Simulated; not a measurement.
## What other settings do to the phonons of CeN (Fm-3m)

Wanted: the effect of changed and faulty phonon settings on CeN (Fm-3m).

Calculated with an electronic-structure code; DFT PBEsol+U, scalar-relativistic, plane waves, PAW.

The database entry behind the starting cell differs from later determinations by our own check (0.1 to 0.3 % short, probably kX units), so it need not match the best structure at ambient conditions.

In doubt: a part-filled 4f shell, where there is one, can sit in one of many states, so energies may not be the lowest and differences between runs may mislead; derivatives with an open 4f shell can jump between states, which bears on forces and vibrations.

## (1) Set-up

The structure is cubic, space group Fm-3m (No. 225). Conventional cell: a = 5.183 Å, b = 5.183 Å, c = 5.183 Å, α = 90.00°, β = 90.00°, γ = 90.00°. Nearest to Ce lie 6 N at 2.59 Å. N has 6 Ce at 2.59 Å nearest. Farther neighbours and most contacts between anions are not listed.

Structure file:

```
Ce N
1.0
     0.00000    2.59143    2.59143
     2.59143    0.00000    2.59143
     2.59143    2.59143    0.00000
Ce N
1 1
Direct
  0.00000 0.00000 0.00000
  0.50000 0.50000 0.50000
```

## (2) Linear response at the zone centre

The cell comes from relaxations at this level that are not shown. The zone centre comes first: it holds the modes that light can see, as far as symmetry allows. No field response is asked, since the mesh shows no gap.

File input.yaml:

```yaml
crystal:
  lattice:
    - [0.0, 2.5914317827, 2.5914317827]
    - [2.5914317827, 0.0, 2.5914317827]
    - [2.5914317827, 2.5914317827, 0.0]
  atoms:
    - { symbol: Ce, position: [0.0, 0.0, 0.0], spin: 1.02 }
    - { symbol: "N", position: [0.5, 0.5, 0.5] }
kpoints:
  mp_grid: { grid: [16, 16, 16] }
hamiltonian:
  xc: pbesol
  hubbard: { sites: [{ species: Ce, l: f, u_eff: 5.0 }] }
scf:
  occupations: { method: gaussian, width: 0.15 }
  convergence: { dr2_threshold: 1.0e-10 }
output:
  eigenvalues: true
  populations: true
magnetization:
  spin_polarized: true
phonons:
  method: dfpt
```

Launch:

```console
dft run input.yaml --threads 4 --pin off --max-ram 14336MiB --backend cpu --events-out ev --progress --plain --runs-dir out
```

Numbers of over 12 decimals in the logs are rounded to 6 here.

What it wrote:

```text
Ce: projections on atomic orbitals take those of the free atom [Kr 4d10] 4f1 5s2 5p6 5d1 6s2, of charge +0.00 (hamiltonian.pseudopotentials.projection_atoms); the dataset's partial waves leave at most 1.4e-5 of an orbital's norm unspanned inside its sphere
N: projections on atomic orbitals take those of the free atom [He] 2s2 2p3, of charge +0.00 (hamiltonian.pseudopotentials.projection_atoms); the dataset's partial waves leave at most 9.3e-9 of an orbital's norm unspanned inside its sphere
band count auto-derived: 19, from the close of a first SCF at 14 (N_el = 17.0; filled up to band 9; 14 by the electrons, moments and atoms)
Engine: dft, aarch64-unknown-linux-gnu
Pseudopotentials: kind: paw
Pseudopotential: Ce, paw, valence charge 12, recommended cutoff 420 eV (normal), Ce.paw
Pseudopotential: N, paw, valence charge 5, recommended cutoff 420 eV (normal), N.paw
Functional definition: PBEsol
  exchange = pbesol_x
  correlation = pbesol_c
Crystal: 2 atoms, lattice volume = 34.806 Å³
Basis set: ecut = 420 eV, 701 PW (Γ), exchange–correlation on 50×50×50 points (8 copies of the dense FFT grid, shifted against one another)
Bands: 22, of which v1, the nominal top of the filled ones, is band 9 counted from 1 (8 counted from 0)
Symmetry: 48 space group operations
Space group: Fm-3m (ITA 225), of the structure as read, at distance tolerance 3.3e-5 Å
Magnetic group: BNS 225.116 (UNI 1618), of the structure as read, at distance tolerance 3.3e-5 Å
k-points: 145 of 4096
Non-local potential: Ce, projectors of the file, l = 0: 3, l = 1: 2, l = 2: 2, l = 3: 3
Non-local potential: N, projectors of the file, l = 0: 2, l = 1: 2, l = 2: 1
PAW form: soft (Blöchl's): semilocal exchange-correlation on the pseudo side does not see the compensation charge
PAW frozen core: Ce, regenerated for the run's functional, and the local potential with it (the file was generated under x = pbe(κ = 0.804, μ = 0.219515), c = pbe(β = 0.066725))
PAW frozen core: N, regenerated for the run's functional, and the local potential with it (the file was generated under x = pbe(κ = 0.804, μ = 0.219515), c = pbe(β = 0.066725))
PAW one-centre angular grid: Ce, 590 points (default); XC on 64 Gauss nodes
PAW one-centre angular grid: N, 110 points (default); XC on 64 Gauss nodes
Initial density: superposition of atomic densities (chi_scale 0.1, normalization cell, long waves kept (reshape's long-wave potential 0.00 eV rms))
Initial wavefunctions: pseudopotential atomic-orbital guess
Functional: x = pbesol(κ = 0.804, μ = 0.123457), c = pbesol(β = 0.046)
Initial density: handed on by an earlier stage of this run
SCF 1 converged in 9 iterations: F = -6865.084144 eV  dr2 = 2.14e-12
  greatest PAW one-centre occupation: 0.982 electrons in one spin orbital (limit 2), on the Ce atom at site 0 (counted from 0), in its partial waves of l = 0
Bands: 19, of which v1, the nominal top of the filled ones, is band 9 counted from 1 (8 counted from 0)
k-points: 349 of 4096 (irreducible under 8 space group operations, time reversal used)
Initial density: read from a saved state, or passed on in memory by an earlier SCF of this step, an earlier step, the calling program or the single point that the run made first
Stability of the state it starts from, as read at its close in the collinear treatment: not read negative (Ritz values of 1 − χ₀K, real part plus size of imaginary part, from 0.52 to 0.87, by its mixing steps under the symmetry group of the SCF that read it); nothing settles its magnetic order
Starting moments: Σ|m| = 1.02 μB on 1 of 2 sites; this step starts from the density that it was given
iter 1 solved again at ethr=9.42e-9 eV; its pass at ethr=3.10e-3 eV (dr2=1.60e-6 eV) is discarded
SCF iter   1: F=—  HF=-6865.084144 eV  |F-HF|=—  |Δ(HF+E_count)|=         —  Δρ=3.87e-7 (↑2.18e-7 ↓3.87e-7)  dr2=2.96e-11  dr2_m=2.15e-11  M=1.003 μB ∫|m|=1.099 μB  β_m=0.30  ethr=9.42e-9  ⟨swp⟩=3.9  Hψ=106815  notcnv=0
eigensolver tolerance schedule: the retry pair's looser diagonalisation over-reported the residual by 54076.74 of it (diagonalisation noise at 0.20 of the residual, at the tolerance the schedule requests for it); recorded, not acted on — ethr = c·dr2/N_el stays at c = 1.0e-1
preconditioner: auto → none  [metal: Δε(μ)=0.143 eV  Ē_g=13.628 eV  σ=0.150 eV  W_gap=0.47  n_scr=8 (ndim 8)  ℏωp=24.4 eV  f_vac=0.004  D(μ)=0.11/eV (n_scr^D=0)]
SCF iter   2: F=-6865.084144 eV  HF=-6865.084144 eV  |F-HF|=1.64e-11  |Δ(HF+E_count)|=  9.67e-10  Δρ=3.17e-7 (↑3.17e-7 ↓9.51e-8)  dr2=4.55e-11  dr2_m=1.03e-11  M=1.003 μB ∫|m|=1.099 μB  ethr=1.00e-12  ⟨swp⟩=9.4  Hψ=61740  notcnv=0
SCF 2 converged in 2 iterations: F = -6865.084144 eV  dr2 = 4.55e-11
DFPT response loops at Γ: preconditioner auto → Kerker (q_TF=auto, 2.421 Å⁻¹) (partly filled bands, converged f_vac=0.004); β = 1.00, the filter's whole step (`scf.mixing.beta` (0.30) is not read by the response loops under this deck's `scf.mixing.preconditioner`; to damp them name `kerker` or `kerker_dos`, under which they read `scf.mixing.beta`, and type it under 1.00, their step now; both keys bind the ground state too); Broyden in place of MSR1
SCF converged after 2 iterations
Magnetization: 1.0027 μB (9.0014 up, 7.9986 down)
Absolute magnetization: 1.0819 μB (∫|ρ↑−ρ↓|, with the PAW one-centre terms)
Spin contamination: 0.0034 ħ² per cell (⟨S²⟩ above its minimum at these occupations)
Per-site moments (μB) at R_I (Å): [(0.927979, 1.068966), (-0.033792, 1.068966)]
Free energy (F): -6865.084144 eV
Harris-Foulkes:  -6865.084144 eV  (|F-HF|=1.64e-11)
Internal energy: -6865.082931 eV  (E = F + TS)
E sigma→0 (E₀):  -6865.083537 eV
Entropy (-TS):   -0.001214 eV (-0.607 meV/atom)
Fermi energy:    12.864573 eV
--- Per-component energies (eV) ---
  E_band       = 25.911873
  E_kinetic    = 499.224559
  E_local      = -471.549216  (includes V_loc(G=0)·N_el)
  E_nonlocal   = 7.153094
  E_hartree    = 150.470362
  E_xc         = -281.524054
  E_vxc        = -323.443935  (∫ρ·V_xc dr)
  E_hubbard    = 0.393096  (on-site DFT+U / exact-exchange correction)
  E_vhub       = -1.964756  (the Hubbard potential's part of the band-sum identity)
  E_paw        = -5511.469268  (= ΣΔE_a)
  E_vpaw       = 15.551390  (= ΣTr[D̂ρ^β])
  E_aug_tail   = 0.000085  (compensation charges beyond the density's cutoff)
  E_ewald      = -1258.035982
  E_core_change = 0.254394  (= ΣΔE_core)
  E_smearing   = -0.001214  (= −TS)
  E_closure    = 0.000000  (closes the sum)
  Σ components = -6865.084144   (vs F -6865.084144, Δ=0.00e0)
--- Band table (eV; the first three rows and the last of 698) ---
  k-point 0 ↑: bands = [... 5 lower, 11.8512, 12.5656, 12.5656, 12.5656, 15.4563, 15.4563, 15.4563, 16.6119, ... 6 higher]
  k-point 1 ↑: bands = [... 5 lower, 11.8549, 12.3765, 12.4509, 12.4509, 15.4929, 15.5360, 15.5360, 16.8215, ... 6 higher]
  k-point 2 ↑: bands = [... 5 lower, 11.7846, 12.0003, 12.1552, 12.1552, 15.5913, 15.7628, 15.7628, 17.3555, ... 6 higher]
  k-point 348 ↓: bands = [... 5 lower, 10.8735, 12.3460, 12.3460, 15.9756, 15.9756, 17.9049, 17.9049, 17.9996, ... 6 higher]
Occupation matrices written to <dir>
--- Phonons (Γ-DFPT): 2 representative perturbations + reference, on 349 of 4096 k-points (Σ response iterations 20) ---
  k mesh reduced under 8 symmetry operations, with k and −k counted as one. Each operation leaves every solved perturbation unchanged. A smaller set is not considered because the run has a Hubbard term
  ASR residual: 3.118e-4 → 0.000e0 eV/Å²; symmetrization residual: 5.353e-7 eV/Å²
  ASR residual per site (eV/Å²): 2.25e-5 3.12e-4
  Γ frequencies (cm⁻¹): -144.80 -144.80 -144.80 0.00 0.00 0.00
  non-analytic LO–TO correction: not included (Born effective charges unavailable; polar crystals: no LO–TO splitting at Γ)
--- Löwdin populations: 2 sites ---
  site symbol       q [e]    m [muB]
     0     Ce     11.3451     1.0400
     1      N      5.6229    -0.0391
  spilling = 0.001882 (of n_electrons = 17.000000)
```

Elapsed: 88 s, on 4 threads of Arm Neoverse V1, shared host; peak memory 1.2 GiB; 5.2 min of CPU time.

This step gave:

| Item | Value |
| --- | --- |
| magnetization | 1.003 μB |
| absolute magnetization | 1.082 μB |
| site moments | 0.9280, -0.03379 μB |
| volume per atom | 17.40 Å³ |
| gap on the k-mesh | 0 eV |
| sum-rule residual before enforcement | 3.12e-4 eV/Å² |
| point group | m-3m |
| highest optical mode at the zone centre (no LO-TO term) | -144.8 cm⁻¹ |
| lowest optical zone-centre mode | -144.8 cm⁻¹ |

Patterns of degenerate modes are one choice out of their space. The modes at Γ (shares of kinetic energy by element, %) (negative means imaginary):

```csv
mode,frequency (cm⁻¹),symmetry,Ce %,N %
1,-144.8,T1u,9,91
2,-144.8,T1u,9,91
3,-144.8,T1u,9,91
4,0.0,acoustic,91,9
5,0.0,acoustic,91,9
6,0.0,acoustic,91,9
```

Displacements in mode 1 (-144.8 cm⁻¹), the largest set to 1:
```
Ce1 -0.10  0.00  0.00
N2   1.00  0.00  0.00
```

Before it was imposed, the acoustic sum rule was missed by 3.1e-4 eV/Å². Small misses are needed for a sound result but don't prove that mesh and cutoff are converged. The lowest optical mode is imaginary, 144.8i cm⁻¹, so the energy falls along it.

## (3) The dispersion

Stability and thermal properties need the whole zone. Linear response on a 4×4×4 q mesh gives force constants as far as a supercell of that size would.

Edit input.yaml of step 2 so:

```diff
@@ -23 +23,8 @@
   method: dfpt
+  qmesh: [4, 4, 4]
+  temperatures: { t_max: 1000, t_step: 50 }
+  qpath:
+    path:
+      - [[0.0, 0.0, 0.0], [0.5, 0.0, 0.5], [0.625, 0.25, 0.625]]
+      - [[0.375, 0.375, 0.75], [0.0, 0.0, 0.0], [0.5, 0.5, 0.5], [0.5, 0.25, 0.75], [0.5, 0.0, 0.5]]
+    npoints: 10
```

What it wrote:

```text
[...]
Crystal: 2 atoms, lattice volume = 34.806 Å³
Basis set: ecut = 420 eV, 701 PW (Γ), exchange–correlation on 50×50×50 points (8 copies of the dense FFT grid, shifted against one another)
Bands: 22, of which v1, the nominal top of the filled ones, is band 9 counted from 1 (8 counted from 0)
Symmetry: 48 space group operations
[...]
k-points: 145 of 4096
[...]
SCF 1 converged in 9 iterations: F = -6865.084144 eV  dr2 = 2.14e-12
[...]
Bands: 19, of which v1, the nominal top of the filled ones, is band 9 counted from 1 (8 counted from 0)
k-points: 349 of 4096 (irreducible under 8 space group operations, time reversal used)
[...]
SCF iter   2: F=-6865.084144 eV  HF=-6865.084144 eV  |F-HF|=1.64e-11  |Δ(HF+E_count)|=  9.67e-10  Δρ=3.17e-7 (↑3.17e-7 ↓9.51e-8)  dr2=4.55e-11  dr2_m=1.03e-11  M=1.003 μB ∫|m|=1.099 μB  ethr=1.00e-12  ⟨swp⟩=9.4  Hψ=61740  notcnv=0
SCF 2 converged in 2 iterations: F = -6865.084144 eV  dr2 = 4.55e-11
Bands: 14, of which v1, the nominal top of the filled ones, is band 9 counted from 1 (8 counted from 0)
[...]
SCF iter   3: F=-6865.084144 eV  HF=-6865.084144 eV  |F-HF|=3.82e-11  |Δ(HF+E_count)|=  5.82e-11  Δρ=3.03e-7 (↑3.03e-7 ↓7.06e-8)  dr2=5.68e-11  dr2_m=6.12e-12  M=1.003 μB ∫|m|=1.099 μB  ethr=1.00e-12  ⟨swp⟩=1.0  Hψ=9972  notcnv=0
SCF 3, on 14 bands, converged in 3 iterations: F = -6865.084144 eV; the run's SCF on all bands comes behind
[...]
SCF iter   2: F=-6865.084144 eV  HF=-6865.084144 eV  |F-HF|=7.28e-12  |Δ(HF+E_count)|=   2.91e-8  Δρ=2.08e-7 (↑2.08e-7 ↓4.49e-8)  dr2=1.73e-11  dr2_m=4.08e-12  M=1.003 μB ∫|m|=1.099 μB  ethr=1.00e-12  ⟨swp⟩=6.1  Hψ=17980  notcnv=0
SCF 4 converged in 2 iterations: F = -6865.084144 eV  dr2 = 1.73e-11
phonons: the bands overlap, so this run is a metal and interpolates without the dipole-dipole term. If the crystal is really an insulator or semiconductor, its LO-TO splitting is missing
[...]
NSCF: frozen V_eff on 145 k-points
[...]
DFPT response loops at q = (0, 0, 0.25) (fractional): preconditioner auto → Kerker (q_TF=auto, 2.421 Å⁻¹) (partly filled bands, converged f_vac=0.004); β = 1.00, the filter's whole step (`scf.mixing.beta` (0.30) is not read by the response loops under this deck's `scf.mixing.preconditioner`; to damp them name `kerker` or `kerker_dos`, under which they read `scf.mixing.beta`, and type it under 1.00, their step now; both keys bind the ground state too); Anderson in place of MSR1
[...]
SCF converged after 2 iterations
Magnetization: 1.0027 μB (9.0014 up, 7.9986 down)
Absolute magnetization: 1.0819 μB (∫|ρ↑−ρ↓|, with the PAW one-centre terms)
[...]
Per-site moments (μB) at R_I (Å): [(0.927979, 1.068966), (-0.033792, 1.068966)]
Free energy (F): -6865.084144 eV
[...]
Internal energy: -6865.082931 eV  (E = F + TS)
E sigma→0 (E₀):  -6865.083537 eV
Entropy (-TS):   -0.001214 eV (-0.607 meV/atom)
Fermi energy:    12.864573 eV
[...]
--- Band table (eV; the first three rows and the last of 698) ---
  k-point 0 ↑: bands = [... 5 lower, 11.8512, 12.5656, 12.5656, 12.5656, 15.4563, 15.4563, 15.4563, 16.6119, ... 6 higher]
  k-point 1 ↑: bands = [... 5 lower, 11.8549, 12.3765, 12.4509, 12.4509, 15.4929, 15.5360, 15.5360, 16.8215, ... 6 higher]
  k-point 2 ↑: bands = [... 5 lower, 11.7846, 12.0003, 12.1552, 12.1552, 15.5913, 15.7628, 15.7628, 17.3555, ... 6 higher]
  k-point 348 ↓: bands = [... 5 lower, 10.8735, 12.3460, 12.3460, 15.9756, 15.9756, 17.9049, 17.9049, 17.9996, ... 6 higher]
Occupation matrices written to <dir>
[...]
ASR residual: 3.118e-4 → 0.000e0 eV/Å²; symmetrization residual: 5.353e-7 eV/Å²
  ASR residual per site (eV/Å²): 2.25e-5 3.12e-4
  Γ frequencies (cm⁻¹): -144.80 -144.80 -144.80 0.00 0.00 0.00
--- Phonons (arbitrary-q DFPT): 8 irreducible q on the 4×4×4 mesh ---
  q = [0.0000, 0.0000, 0.0000] (star 1, of the zone-centre solve; hermiticity 1.09e-6, symmetrization 6.01e-13): -144.80 -144.80 -144.80 -0.00 0.00 0.00
  q = [0.0000, 0.0000, 0.2500] (star 8, 2 solved perturbations in 2176 linear systems a pass and spin channel, the states on 816 of 4096 k-point pairs; hermiticity 2.13e-10, symmetrization 3.14e-13): 66.39 66.39 146.93 219.54 219.54 444.03
[...]
sum rule: each row above includes the acoustic sum rule's correction from the zone centre's row sums; it moved no ω² by more than (2.46 cm⁻¹)²
  mesh force constants: q→R imaginary residual 1.91e-18; ASR residual 3.118e-4 → 0.000e0 eV/Å²; symmetrization residual 1.066e-14 eV/Å²
  interpolated dispersion: 62 rows × 6 modes
  density of states and harmonic sums: on the 24×24×24 q-mesh, interpolated from the force constants of a 4×4×4 supercell (no non-analytic term)
  largest difference from the sums on the solved wave vectors: F 1.47e-2 eV, S 2.05e-5 and C_V 5.90e-6 eV/K
  zero-point energy: 0.076585 eV/cell   skipped modes (ω ≤ 0): 31, of them read as no rigid motion or as one in doubt: 28 (2.640e-2 modes/cell left out, lowest -144.80 cm⁻¹)   left out of the sums: 4.44e-3 of the cell's modes: C_V's classical limit lies that fraction below 3 k_B per atom; for a crystal, a wire or a layer, F and S can be off by more, and a phonons.interpolated_qmesh denser along its periods is the remedy for the sampling
--- Löwdin populations: 2 sites ---
  site symbol       q [e]    m [muB]
     0     Ce     11.3451     1.0400
     1      N      5.6229    -0.0391
  spilling = 0.001882 (of n_electrons = 17.000000)
```

The job ended after 27 min (4 threads; peak memory 10 GiB; 1.5 h of CPU time).

In the SCF lines HF is the Harris–Foulkes energy and dr2 the Hartree energy of the density residual, in eV; the loop may stop once dr2 is under the threshold and the program's other checks hold. Hψ counts applications of the Hamiltonian.

This step gave:

| Quantity | Value |
| --- | --- |
| lowest frequency on the path | -144.8 cm⁻¹ |
| highest frequency on the path or at a solved wavevector | 485.5 cm⁻¹ |
| lowest mode on the q mesh (acoustic modes at Γ apart) | -144.8 cm⁻¹ |

Frequencies (cm⁻¹) solved at each irreducible wavevector; negative means imaginary. Frequencies by wavevector, by row:

```csv
q in reciprocal lattice units,star,mode 1,mode 2,mode 3,mode 4,mode 5,mode 6
0 0 0,1,-144.8,-144.8,-144.8,0,0,0
0 0 0.25,8,66.4,66.4,146.9,219.5,219.5,444
0 0 -0.5,4,92,92,214.6,296.5,296.5,470.7
0 0.25 0.25,6,77.1,77.1,136.1,157.5,157.5,405.9
0 0.25 -0.5,24,102.3,123.2,175.8,240.7,273.2,383.5
0 0.25 -0.25,12,91.8,118.2,178.4,239.4,284.1,435.4
0 -0.5 -0.5,3,98.5,98.5,135.4,160.2,160.2,259.4
0.25 -0.5 -0.25,6,138.7,138.7,142.7,248.3,248.3,341
```

Symmetry leaves 8 wavevectors to solve. The lowest mode among them, the acoustic zeros apart, lies at Γ and is imaginary, 144.8i cm⁻¹, so the energy falls along it.

[end of part 1 of 2]

[Logs are printed without paths, hosts, clocks, repeated set-up lines and the standing remarks that a program may print on its own settings, such as how far it seeks lower states.]

[Hosts, paths, dates, database ids (printed as entryN), source tags and the programs' standing remarks are cut or masked in the printed files.]
